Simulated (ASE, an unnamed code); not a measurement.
**What do other settings change for H11RhC6NClO2 (P-1) (88 atoms)?**

The cell holds 88 atoms: 44 H, 4 Rh, 24 C, 4 N, 4 Cl and 8 O. Cell: a = 14.410 Å, b = 7.475 Å, c = 10.770 Å, α = 79.2°, β = 76.4°, γ = 61.2°. It derives from H11RhC6NClO2 (P-1), repeated 2×1×1. H11RhC6NClO2, space group P-1, structure from the Crystallography Open Database, 2 x 1 x 1 conventional cells; every coordinate displaced by a Gaussian of 0.02 Å; bonds to H set to neutron lengths (C-H 1.089, N-H 1.015, O-H 0.983, B-H 1.19 Å) where the listed ones are shorter.

Geometry: as in the input.

Reference run: Kohn-Sham DFT, PBE+D3(BJ), PAW (set soft_2), plane waves (unnamed code), cutoff 420 eV, k-mesh 1×2×1, fermi-dirac smearing of 0.025 eV.

* r.m.s. force component: 1.404 eV/Å
* pressure: 3.272 GPa
* gap (highest filled to lowest empty level): 2.879 eV
* SCF cycles: 12
* time: 5.6 min on 4 threads of Arm Neoverse V1, shared host

Q: Estimate how much each variant changes the results, and its time and memory.
- functional r2SCAN+D3(BJ) (500 eV)
- own harder PAW set (930 eV)
- dispersion off
- support functions medium

Differences are against the plane-wave reference (Kohn-Sham DFT, PBE+D3(BJ), PAW (set soft_2), plane waves), whose r.m.s. force component is 1.40 eV/Å. Energies are set beside the reference only for runs with its functional, potentials and electron count. Times are for 4 threads of Arm Neoverse V1, shared host. The reference's time includes Bader charges, the DOS, ELF and grids, which some other runs skip.

| run | Δ force, r.m.s. (meV/Å) | share of r.m.s. force (%) | Δ energy (meV/atom) | Δ pressure (GPa) | Δ gap (eV) | cycles | time | host memory (GiB) |
| --- | --- | --- | --- | --- | --- | --- | --- | --- |
| reference | - | - | - | - | - | 12 | 5.6 min | 2.4 |
| functional r2SCAN+D3(BJ) (500 eV) | 245 | 17.5 | - | -1.67 | 0.335 | 12 | 59 s | 4.5 |
| own harder PAW set (930 eV) | 15.3 | 1.09 | - | 0.0064 | 0.0027 | 15 | 98 s | 5.6 |
| dispersion off | 4.86 | 0.346 | - | 1.10 | 0 | 12 | 23 s | 2.4 |
| support functions medium | 11.8 | 0.838 | -4.15 | -0.0375 | 0.0037 | 12 | 2.3 min | 2.4 |

Among the changes of functional, dispersion, potentials or spin set against this reference, functional r2SCAN+D3(BJ) (500 eV) moves the forces most, by 245 meV/Å r.m.s. (17 %). The setting support functions medium changes forces by 12 meV/Å r.m.s. In energy the support functions at preset levels lie below plane waves at 420 eV. Their grid holds more waves than that cutoff, so part of the difference is likely the reference's own basis error. The main run has no spin polarisation, so moments on Rh can't form in it, and no Hubbard term.

[Hosts, paths, dates, database ids (printed as entryN), source tags and the programs' standing remarks are cut or masked in the printed files.]
